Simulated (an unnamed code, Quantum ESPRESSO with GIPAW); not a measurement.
# C_Q, η_Q and the second-order shift of 33S in SnS2 (Berndtite-2T)

A plane-wave PAW calculation (PBE, the unnamed code) gives this electric field gradient, in 10²¹ V/m² and Cartesian axes, at one S site of SnS2 (Berndtite-2T) (atom 2; bound to Sn3; site symmetry 3m):

```
      1.8443        0.0000        0.0000
      0.0000        1.8443        0.0000
      0.0000        0.0000       -3.6886
```

33S has spin 3/2, Q = -0.0694 barn and |γ|/2π = 3.2717 MHz/T. The cell is the P-3m1 form of a database entry, atoms relaxed, static and at 0 K, with no spin-orbit coupling beside its heavy atoms. 

**Task.** Find C_Q, η_Q and ν_Q, and the shift and width of the central transition under fast MAS at 11.7 T and 16.4 T.

1. The tensor is symmetric and traceless. Its eigenvalues, ordered by size, are V_xx = 1.8443, V_yy = 1.8443 and V_zz = -3.6886.

2. η_Q = (V_xx − V_yy)/V_zz = 0.000.

3. C_Q = eQV_zz/h. One unit of 10²¹ V/m² with one barn gives 24.18 MHz, so C_Q = 24.18 × −0.0694 × −3.6886 = 6.190 MHz. A spectrum shows its size, not its sign.

4. ν_Q = 3C_Q/[2I(2I−1)] = 3.095 MHz in size, and P_Q = |C_Q|√(1 + η²/3) = 6.190 MHz.

5. The resonances lie at ν0 = 38.28 and 53.66 MHz, so ν_Q/ν0 is 0.081 at most and second order holds. The centre of gravity moves by δ_Q = −(3/40)(P_Q/ν0)² F × 10⁶ ppm, with F = [I(I+1) − 3/4]/[I²(2I−1)²] = 0.3333: -654 ppm at 11.7 T and -333 ppm at 16.4 T.

6. Summing the second-order term over orientations gives a full width of 1400 ppm (54 kHz) and 713 ppm (38 kHz). In ppm both fall as 1/B²: (11.7/16.4)² = 0.509. The spinning rate must pass the static width for this shape to show cleanly.

Measured cost: 2.8 s on 4 threads of Arm Neoverse V1, shared host (unnamed code, SCF and fields at the nuclei, PBE, SnS2, 3 atoms, k-mesh 14×14×8, cutoff 420 eV).

[Banner, clock, file and message-heading lines were taken out of the pw.x and gipaw.x logs.]

[Logs are printed without paths, hosts, clocks, repeated set-up lines and the standing remarks that a program may print on its own settings, such as how far it seeks lower states.]

[Hosts, paths, dates, database ids (printed as entryN), source tags and the programs' standing remarks are cut or masked in the printed files.]

[This study's Quantum ESPRESSO runs used a patched development version (8.0dev).]
